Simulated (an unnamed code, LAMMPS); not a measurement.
# Settings and their price: liquid propylene carbonate at 300 K (182 atoms)

Density of this cell: 1.20 g/cm³. The cell holds 182 atoms: 56 C, 42 O and 84 H. Its edges and angles: a = 12.549 Å, b = 12.549 Å, c = 12.549 Å, α = 90.0°, β = 90.0°, γ = 90.0°. 14 propylene carbonate placed at random, at 1.2 g/cm³; overlaps pushed apart, then 10 ps at 400 K with MMFF94 bonds, angles, torsions, charges and radii (Halgren, J. Comput. Chem. 17, 490 (1996)) in harmonic and 12-6 forms. Snapshot after 20 ps at 300 K and fixed volume. The starting density is a measured one.

Geometry: as built.

Reference run: Kohn-Sham DFT, PBE+D3(BJ), PAW (set soft_2), plane waves (unnamed code), cutoff 420 eV, Γ point, fixed occupations.

```
r.m.s. force component                           : 1.041 eV/Å
pressure                                         : 2.621 GPa
gap (highest filled to lowest empty level) : 5.246 eV
SCF cycles                                       : 11
time                                             : 34 s on 8 threads of Intel Xeon at 2.70GHz, shared host
```

Variants, in no order:
A. cutoff 250 eV
B. charge +1 (smearing 0.025 eV, spin polarised)
C. dispersion D4
D. support functions low
E. functional r2SCAN+D3(BJ) (500 eV)

**Question.** Rank the variants by how far their forces lie from the reference's, least first.

D, C, B, E, A.

| variant | Δ force, r.m.s. (meV/Å) | share of r.m.s. force (%) |
| --- | --- | --- |
| D. support functions low | 6.29 | 0.605 |
| C. dispersion D4 | 14.5 | 1.40 |
| B. charge +1 (smearing 0.025 eV, spin polarised) | 97.0 | 9.32 |
| E. functional r2SCAN+D3(BJ) (500 eV) | 194 | 18.7 |
| A. cutoff 250 eV | 314 | 30.1 |

[Logs are printed without paths, hosts, clocks, repeated set-up lines and the standing remarks that a program may print on its own settings, such as how far it seeks lower states.]

[Hosts, paths, dates, database ids (printed as entryN), source tags and the programs' standing remarks are cut or masked in the printed files.]

[The MMFF94 radii named for the starting cell were scaled by 0.96; in molecules described by MMFF94, hydrogen bound to N, O or S took a small fixed 12-6 site in their place.]
